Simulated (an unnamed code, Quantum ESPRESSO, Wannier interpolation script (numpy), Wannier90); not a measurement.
# Cr: spin Hall conductivity from Wannier functions

Wanted: a Wannier model of Cr with spin–orbit coupling and its spin Hall conductivity.

Calculated with the unnamed code; PBE, plane waves, spinors with spin–orbit coupling; Wannier interpolation.

This is a report of a sequence of runs, with most program output left out.

### Step 1. Set-up

It takes space group Im-3m (No. 229, cubic). The conventional cell has a = 2.969 Å, b = 2.969 Å, c = 2.969 Å, α = 90.00°, β = 90.00°, γ = 90.00°. Nearest to Cr lie 8 Cr at 2.57 Å.

The cell is taken from the Materials Project. 

### Step 2. Self-consistent run

Anomalous and spin Hall currents need spin–orbit coupling here, so the states are spinors from the start. The run fixes the density and the energy scale for the windows of the Wannier step. With the coupling on, the direction of the moments lowers the symmetry and decides which components may be finite. A path through the zone is solved too, as a test for the model.

Starting order: parallel moments, majority spin along (0.00, 0.00, 1.00).

Contents of input.yaml:

```yaml
crystal:
  lattice:
    - [2.9688993551, 0.0, 0.0]
    - [0.0, 2.9688993551, 0.0]
    - [0.0, 0.0, 2.9688993551]
  atoms:
    - { symbol: Cr, position: [0.0, 0.0, 0.0], spin: 2.5, spin_axis: [0.0, 0.0, 1.0] }
    - { symbol: Cr, position: [0.5, 0.5, 0.5], spin: 2.5, spin_axis: [0.0, 0.0, 1.0] }
kpoints:
  mp_grid: { grid: [7, 7, 7] }
  band_path:
    path:
      - [0.0, 0.0, 0.0]
      - [0.0, 1.0, 0.0]
      - [0.5, 0.5, 0.0]
      - [0.0, 0.0, 0.0]
      - [0.5, 0.5, 0.5]
      - [0.0, 1.0, 0.0]
    npoints: 15
scf:
  occupations: { method: fermi_dirac, width: 0.05 }
  n_extra_bands: 26
  max_iter: 120
hamiltonian:
  xc: pbe
  pseudopotentials: { kind: nc_fr }
magnetization:
  noncollinear: true
  spin_orbit: true
basis:
  ecutwfc: 1020.0
output:
  write_bands: true
  eigenvalues: true
checkpoint:
  write: ck
```

Command:

```console
$ dft run input.yaml --threads 2 --pin off --max-ram 6144MiB --backend cpu --events-out ev --progress --plain --runs-dir out
```

It took 59 s on 2 threads of Arm Neoverse V1, shared host; peak memory 0.58 GiB.

This step gave:

```
Fermi energy  : 17.05 eV
magnetization : 0 μB
```

The spin moment about the atom, smooth weight 0.5 Å wide vanishes on all atoms.

The moments are lost.

The cutoff lies under the one recommended for these potentials, to save time; total energies need not be converged at it.

### Step 3. Overlaps and projections

The dense sums are done on a tight-binding model made from this coarse mesh. The frozen window covers the Fermi energy, where the model has to be best; the outer window reaches high to give the trial orbitals states to project on.

Trial orbitals: Cr 4s, Cr 4p and Cr 3d (36 spinor functions). The windows are counted from the Fermi energy of the run before: outer to 44.8 eV above it, frozen to 3.0 eV.

input.yaml, the sections that differ from step 2:

```yaml
kpoints:
  mp_grid: { grid: [7, 7, 7] }
checkpoint:
  read: ck
  post_process_only: true
output:
  wannier:
    kmesh: [5, 5, 5]
    projections:
      - { species: Cr, l: s, shell: 4 }
      - { species: Cr, l: p, shell: 4 }
      - { species: Cr, l: d, shell: 3 }
    seedname: w
    disentanglement: { window: [9.36, 61.85], frozen_window: [9.36, 20.05] }
# crystal, scf, hamiltonian, magnetization, basis: as in step 2
```

Run time: 1.8 min. Hardware: 2 threads; peak memory 1.5 GiB.

The run warns that some states missed the solver's threshold; the test on the path below shows whether that reached the model.

The run wrote the overlaps, projections and energies for the next step.

### Step 4. Berry-phase sums

The spin Berry curvature peaks sharply where spin–orbit coupling splits states near the Fermi energy, so the sum is repeated on finer meshes, and a temperature smooths the occupation step.

A script picks the subspace from the projections, lowers the spread by a short descent, and takes spin and orbital operators from the orthonormalised projections. Pairs of states closer than 0.02 eV are damped in the spin and orbital sums (the key broadening serves the optics alone). Meshes are rounded to multiples of the Wannier mesh, and the results are averaged over the point group, which imposes its zeros and equalities. The tops of the windows are set anew from the energies on the Wannier mesh. Vectors are given as (σ_yz, σ_zx, σ_xy). The axis is that of the majority spin, which the programs print as a positive magnetization (up less down electrons); the magnetic moment of electrons points against their spin, so papers that count along it give the other sign.

Contents of berry.in:

```
seed = w
model = projections
fermi_energy = 17.04573
temperature = 200
threads = 2
electrons = 12
meshes = 25 25 25  55 55 55  85 85 85
reduce_mesh = true
outer_window = 9.36 59.65
frozen_window = 9.36 20.05
subspace_iterations = 15
spread_steps = 150
start = atomic
broadening = 0.05
bands_file = bands.tsv
path = 0 0 0  0 1 0  0.5 0.5 0  0 0 0  0.5 0.5 0.5  0 1 0
check_window = 1.5
```

Command:

```console
$ python berry.py berry.in
```

It took 83 s on 2 threads; peak memory 0.6 GiB; 2.5 min of CPU time.

Counting electrons on the dense mesh moves the Fermi energy by -39 meV from the typed one; the mesh and smearing of the self-consistent run and the miss of the model all enter. All sums of the script use the moved value.

The model follows the run's bands within 1.5 eV of the Fermi energy to 9.6 meV r.m.s. and 56 meV at worst, inside the 50 and 400 meV that were set as limits.

Wannier model against the run's bands. Electronic bands along the path, in eV, zero at the Fermi level of the self-consistent run; # counts the bands kept:

```csv
point,#11,#12,#13,#14,#15,#16,#17,#18
Γ,-0.78,-0.78,0.95,0.95,0.95,0.95,2.03,2.03
0.47 of the way,-0.48,-0.48,-0.29,-0.29,-0.25,-0.25,0.41,0.41
H,-0.78,-0.78,0.95,0.95,0.95,0.95,2.03,2.03
0.47 of the way,-0.25,-0.25,0.36,0.36,0.44,0.44,0.66,0.66
N,0.78,0.78,0.93,0.93,0.93,0.93,1.19,1.19
0.53 of the way,-0.25,-0.25,0.36,0.36,0.44,0.44,0.66,0.66
Γ,-0.78,-0.78,0.95,0.95,0.95,0.95,2.03,2.03
0.53 of the way,-1.88,-1.88,0.96,0.96,1.00,1.00,1.20,1.20
P,-2.10,-2.10,1.26,1.26,1.26,1.26,1.26,1.26
0.53 of the way,-1.59,-1.59,0.90,0.90,0.94,0.94,1.29,1.29
H,-0.78,-0.78,0.95,0.95,0.95,0.95,2.03,2.03
```

The same for DFT:

```csv
point,#11,#12,#13,#14,#15,#16,#17,#18
Γ,-0.78,-0.78,0.95,0.95,0.95,0.95,2.03,2.03
H,-0.78,-0.78,0.95,0.95,0.95,0.95,2.03,2.03
N,0.72,0.72,0.92,0.92,0.92,0.92,1.22,1.22
Γ,-0.78,-0.78,0.95,0.95,0.95,0.95,2.03,2.03
P,-2.11,-2.11,1.27,1.27,1.27,1.27,1.27,1.27
H,-0.78,-0.78,0.95,0.95,0.95,0.95,2.03,2.03
```

On the meshes from coarse to fine the spin Hall component z:xy at 200 K reads -167, -165 and -171 (hbar/e) S/cm. The last step changes it by about 3 %.

T = 200 K, mesh [85, 85, 85]. Spin Hall conductivity, z:xy = x:yz = y:zx against shift of the Fermi energy, zero at the neutral filling:

```csv
shift of the Fermi energy (eV),"spin Hall conductivity, z:xy = x:yz = y:zx ((hbar/e) S/cm)"
-1.50,-170
-1.35,-335
-1.20,-109
-1.05,-75.2
-0.95,-87.9
-0.80,-262
-0.65,-227
-0.50,-256
-0.35,-226
-0.20,-204
-0.05,-177
0.00,-171
0.05,-165
0.20,-152
0.35,-137
0.50,-124
0.65,-104
0.80,-80.8
0.95,193
1.05,312
1.20,151
1.35,85.5
1.50,120
```

Lorentzian half width 0.05 eV; sound only where both levels lie in the frozen window. The interband conductivity, Re xx = Re yy = Re zz by photon energy:

```csv
photon energy (eV),"interband conductivity, Re xx = Re yy = Re zz (S/cm)"
0.000,811
0.200,941
0.400,1469
0.600,2750
0.800,4040
1.000,6798
1.200,7138
1.400,8246
1.600,9837
1.800,10798
2.000,10630
2.200,11907
2.400,13881
2.600,15273
2.800,16258
3.000,13327
3.200,10413
3.400,11059
3.600,8342
3.800,6830
4.000,5338
4.200,4263
4.400,3691
4.600,3491
4.800,2879
5.000,2471
5.200,2263
5.400,2148
5.600,2134
5.800,5911
6.000,5816
```

### Step 5. Size in conductance quanta

The volume an atom is 13.08 Å³, and its cube root, d = 2.36 Å, serves as a length scale. One conductance quantum over that length gives (e²/h)/d = 3.874×10⁻⁵ S / 2.36×10⁻⁸ cm = 1642 S/cm. The computed -171 (ħ/e) × S/cm is -0.10 of that. For a sample with a resistivity of 50 μΩ cm (σ = 2×10⁴ S/cm, a value assumed for the example) the spin Hall angle, θ = (2e/ħ) σ_s/σ, would be 2 × -171/20000 = -1.7 %; authors who leave out the factor 2 quote half of that.

### Step 6. Results

```
state                                                     : non-magnetic
spin Hall conductivity z:xy (spin:current,field) at 200 K : -171 (hbar/e) S/cm
Wannier functions                                         : 36, miss along the path 9.6 meV r.m.s. near the Fermi energy
```

In words: The spin Hall conductivity z:xy is -171 (hbar/e) S/cm. Within ±1.0 eV this spin Hall component is largest in size, about -268, with the Fermi energy shifted by -0.55 eV, and it changes sign in that range; away from zero shift the mesh wasn't checked. Along the transition series the intrinsic spin Hall conductivity tends to be negative up to about seven s and d electrons an atom and positive beyond, following the sign of L·S. This crystal has 6, and its sign follows the trend. Only the intrinsic part is computed; wherever there are carriers, scattering adds side-jump and skew parts of either sign. The typed moments were lost or fell under 0.15 μB, so the values are those of a state taken as non-magnetic.

[Logs and program files are shortened in this print: banners, set-up blocks, solver, clock and traceback lines can be left out without a mark of their own.]

[Logs are printed without paths, hosts, clocks, repeated set-up lines and the standing remarks that a program may print on its own settings, such as how far it seeks lower states.]

[Hosts, paths, dates, database ids (printed as entryN), source tags and the programs' standing remarks are cut or masked in the printed files.]

[Where a cell is said to come from a database of computed structures, the database is the Materials Project.]

[Lattice constants of own cells that a recipe calls measured were typed without a cited source.]

[This study's Quantum ESPRESSO runs used version 7.5.]
